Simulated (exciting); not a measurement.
# K2HfF6: the K K edge from the Bethe–Salpeter equation, part 3 of 3

Wanted: the near-edge spectrum and the bound core excitons at the K K edge of K2HfF6.

exciting sodium; X-ray absorption, core-level Bethe-Salpeter equation, exchange and statically screened direct term, Tamm-Dancoff, all-electron LAPW+lo LDA.

So far. Step 5 (Independent particles): Maxima (height): 5.6 eV (0.49), 9.8 eV (0.64), 13.1 eV (1.11), 16.6 eV (0.32) and 18.8 eV (0.30). Against the singlet run the r.m.s. difference is 83 %. Moving the earlier curve by +4.3 eV leaves 44 %. The highest maximum lies at 13.1 eV (1.11), against 1.5 eV (1.00). Step 6 (Exchange alone): Maxima (height): 5.6 eV (0.49), 9.8 eV (0.64), 13.1 eV (1.11), 16.6 eV (0.32) and 18.8 eV (0.30). The spectrum is that of the independent-particle run within 1 %.

**7. Another input**

In this try the input is made faulty on purpose, to show what that does.

input.xml reads:

```
<input>
  <title>K2HfF6</title>
  <structure speciespath="." autormt="false" epslat="1.0e-5">
    <crystal>
      <basevect>12.3218615626 0.0000000000 0.0000000000</basevect>
      <basevect>-6.1609307813 10.6710451350 0.0000000000</basevect>
      <basevect>0.0000000000 0.0000000000 6.6145138665</basevect>
    </crystal>
    <species speciesfile="Hf.xml" rmt="2.205">
      <atom coord="0.0000000000 0.0000000000 0.0000000000"/>
    </species>
    <species speciesfile="K.xml" rmt="2.425">
      <atom coord="0.3333333333 0.6666666667 0.5000000000"/>
      <atom coord="0.6666666667 0.3333333333 0.5000000000"/>
    </species>
    <species speciesfile="F.xml" rmt="1.598">
      <atom coord="0.0000000000 0.6818050000 0.0000000000"/>
      <atom coord="0.3181950000 0.3181950000 0.0000000000"/>
      <atom coord="0.6818050000 0.0000000000 0.0000000000"/>
      <atom coord="0.2163610000 0.0000000000 0.5000000000"/>
      <atom coord="0.7836390000 0.7836390000 0.5000000000"/>
      <atom coord="0.0000000000 0.2163610000 0.5000000000"/>
    </species>
  </structure>
  <groundstate do="skip" xctype="LDA_PW" ngridk="3 3 4" rgkmax="6.5" gmaxvr="14" nempty="8" swidth="0.001" maxscl="100" epsengy="1e-5"/>
  <xs xstype="BSE" ngridk="2 2 4" ngridq="2 2 4" vkloff="0.097 0.273 0.493" rgkmax="6.5" nempty="62" gqmax="0.6" lmaxapwwf="5" lmaxemat="2" broad="0.01654" tevout="true">
    <energywindow intv="128.475 130.091" points="439"/>
    <screening screentype="full" nempty="92"/>
    <BSE xas="true" xasspecies="2" xasatom="1" xasedge="K" bsetype="singlet" nstlxas="1 58"/>
    <qpointset>
      <qpoint>0 0 0</qpoint>
    </qpointset>
    <plan>
      <doonly task="xsgeneigvec"/>
      <doonly task="screen"/>
      <doonly task="scrcoulint"/>
      <doonly task="exccoulint"/>
    </plan>
  </xs>
</input>
```

input.xml for the last start (plan only) reads:

```
  <plan>
    <doonly task="bse"/>
  </plan>
```

Launch:

```sh
> OMP_NUM_THREADS=1 mpirun -n 2 exciting
> OMP_NUM_THREADS=2 exciting
```

Numbers of over 12 decimals in the logs are rounded to 6 here.

What it wrote:

```text
| EXCITING SODIUM started for task xsgeneigvec ( 301)                          =
One-shot GS runs for BSE calculations
One-shot GS runs for k+qmt/2 grids
Info(xsgeneigvec): Generating eigenvectors for Q-point      1
Info(xsgeneigvec): Generation of eigenvectors finished
| EXCITING SODIUM started for task screen ( 430)                               =
Info(screenlauncher): Calculating screening for unshifted q-grid.
Info(screenlauncher): Number of q points:       6
Info(screenlauncher): lowest (partially)  unoccupied state:     44
[...]
Info(setup_bse_block): Setting up RR part of hamiltonian
Info(setup_bse_block): Singlet spin state
Info(bse): Diagonalizing RR Hamiltonian (TDA)
Info(bse): Invoking Lapack routine ZHEEVR
      1856 eigen solutions found in the interval:
         i1=       1 i2=    1856
Info(bse): Writing excition energies and oscillator strengths to text file.
Info(makespectrum_dist): Making spectrum using formula for coupling with time reversed AR basis.
Info(makespectrum_dist): Using formalism for vanishing momentum transfer.
Info(writederived): Writing quantities derived from the macroscopic dielectric function.
Info(bselauncher): Spectrum finished for iqmt=  1
Info(bselauncher): All done for BSE type singlet
```

Wall time 3.5 min (2 MPI ranks of Arm Neoverse V2, shared host).

Wall time by task: xsgeneigvec 26 s, screen 70 s, scrcoulint 86 s, exccoulint 17 s, bse 6.3 s.

The input has a fault: the cutoff of the kernels is far too low. Against the singlet run the r.m.s. difference is 40 %. The highest maximum lies at 9.9 eV (0.95), against 1.5 eV (1.00). The first bright state moves from -3.26 to -0.73 eV. The kernels miss the short-range part of the Coulomb interaction, its components above their cutoff.

| E (eV) | first run | this run |
| --- | --- | --- |
| -5.0 | 0.03 | 0.02 |
| -4.0 | 0.04 | 0.02 |
| -3.0 | 0.08 | 0.03 |
| -2.0 | 0.13 | 0.06 |
| -1.0 | 0.58 | 0.25 |
| 0.0 | 0.64 | 0.33 |
| 1.0 | 0.89 | 0.50 |
| 2.0 | 0.85 | 0.54 |
| 3.0 | 0.68 | 0.47 |
| 4.0 | 0.40 | 0.51 |
| 5.0 | 0.43 | 0.31 |
| 6.0 | 0.73 | 0.44 |
| 7.0 | 0.83 | 0.65 |
| 8.0 | 0.67 | 0.78 |
| 9.0 | 0.60 | 0.70 |
| 10.0 | 0.55 | 0.94 |
| 11.0 | 0.38 | 0.68 |
| 12.0 | 0.24 | 0.47 |
| 13.0 | 0.21 | 0.34 |
| 14.0 | 0.19 | 0.29 |
| 15.0 | 0.15 | 0.20 |
| 16.0 | 0.15 | 0.21 |
| 17.0 | 0.16 | 0.23 |
| 18.0 | 0.16 | 0.21 |
| 19.0 | 0.18 | 0.23 |
| 20.0 | 0.28 | 0.30 |
| 21.0 | 0.27 | 0.41 |
| 22.0 | 0.16 | 0.25 |

**8. The levels of theory side by side**

| level | curve passes 0.15 (eV) | highest maximum (eV) | its height |
| --- | --- | --- | --- |
| IP | 2.2 | 13.1 | 1.11 |
| RPA | 2.2 | 13.1 | 1.11 |
| singlet | -1.8 | 1.5 | 1.00 |

| E (eV) | IP | RPA | singlet |
| --- | --- | --- | --- |
| -5.0 | 0.01 | 0.01 | 0.03 |
| -4.0 | 0.01 | 0.01 | 0.04 |
| -3.0 | 0.01 | 0.01 | 0.08 |
| -2.0 | 0.01 | 0.01 | 0.13 |
| -1.0 | 0.02 | 0.02 | 0.58 |
| 0.0 | 0.04 | 0.04 | 0.64 |
| 1.0 | 0.13 | 0.13 | 0.89 |
| 2.0 | 0.14 | 0.14 | 0.85 |
| 3.0 | 0.28 | 0.28 | 0.68 |
| 4.0 | 0.40 | 0.40 | 0.40 |
| 5.0 | 0.41 | 0.41 | 0.43 |
| 6.0 | 0.42 | 0.42 | 0.73 |
| 7.0 | 0.27 | 0.27 | 0.83 |
| 8.0 | 0.36 | 0.36 | 0.67 |
| 9.0 | 0.52 | 0.52 | 0.60 |
| 10.0 | 0.63 | 0.63 | 0.55 |
| 11.0 | 0.72 | 0.71 | 0.38 |
| 12.0 | 0.91 | 0.91 | 0.24 |
| 13.0 | 1.11 | 1.11 | 0.21 |
| 14.0 | 0.65 | 0.65 | 0.19 |
| 15.0 | 0.46 | 0.46 | 0.15 |
| 16.0 | 0.30 | 0.30 | 0.15 |
| 17.0 | 0.29 | 0.29 | 0.16 |
| 18.0 | 0.25 | 0.25 | 0.16 |
| 19.0 | 0.30 | 0.30 | 0.18 |
| 20.0 | 0.27 | 0.27 | 0.28 |
| 21.0 | 0.27 | 0.27 | 0.27 |
| 22.0 | 0.46 | 0.46 | 0.16 |

**9. Summary of results**

```yaml
absorber_and_edge: K K, atom 2
surroundings: 3 F at 2.64 Å and 6 F at 2.83 Å (9-fold, site symmetry -6)
first_bright_state: -3.26 eV from the Kohn–Sham onset, on this mesh
highest_maximum: 1.5 eV
cost_of_the_bse_run: 24 min on 2 MPI ranks of Arm Neoverse V2, shared host; the last task ran on as many threads
```

**Reading.** Is a core exciton bound? Yes on this mesh: the first bright state (over 5 % of the brightest) lies at -3.26 eV from the Kohn–Sham onset and at -3.76 eV from the lowest bare transition of its own mesh; weaker or dark states reach down to -3.79 eV. Exchange alone changes the independent-particle spectrum by 0.1 % r.m.s. With 16 k points the binding energies are rough, and fine structure above the first lines is partly noise of the mesh. Exchange and the short-range direct term aren't converged in the kernel cutoff. The zero comes from the unshifted 3×3×4 ground-state mesh; it is exact only where the band minimum lies on that mesh. The Kohn–Sham onset, 3508 eV, is no photon energy (tabulated edge of the element: 3608.4 eV): the scale needs a rigid shift. No quasiparticle correction widens the gap or stretches the bands. Vibrations and energy-dependent lifetimes are left out. The structure is a Materials Project entry, computed there, and may be a hypothetical form.

[Banner, clock and machine lines of the logs are left out without a mark of their own.]

[Logs are printed without paths, hosts, clocks, repeated set-up lines and the standing remarks that a program may print on its own settings, such as how far it seeks lower states.]

[Hosts, paths, dates, database ids (printed as entryN), source tags and the programs' standing remarks are cut or masked in the printed files.]
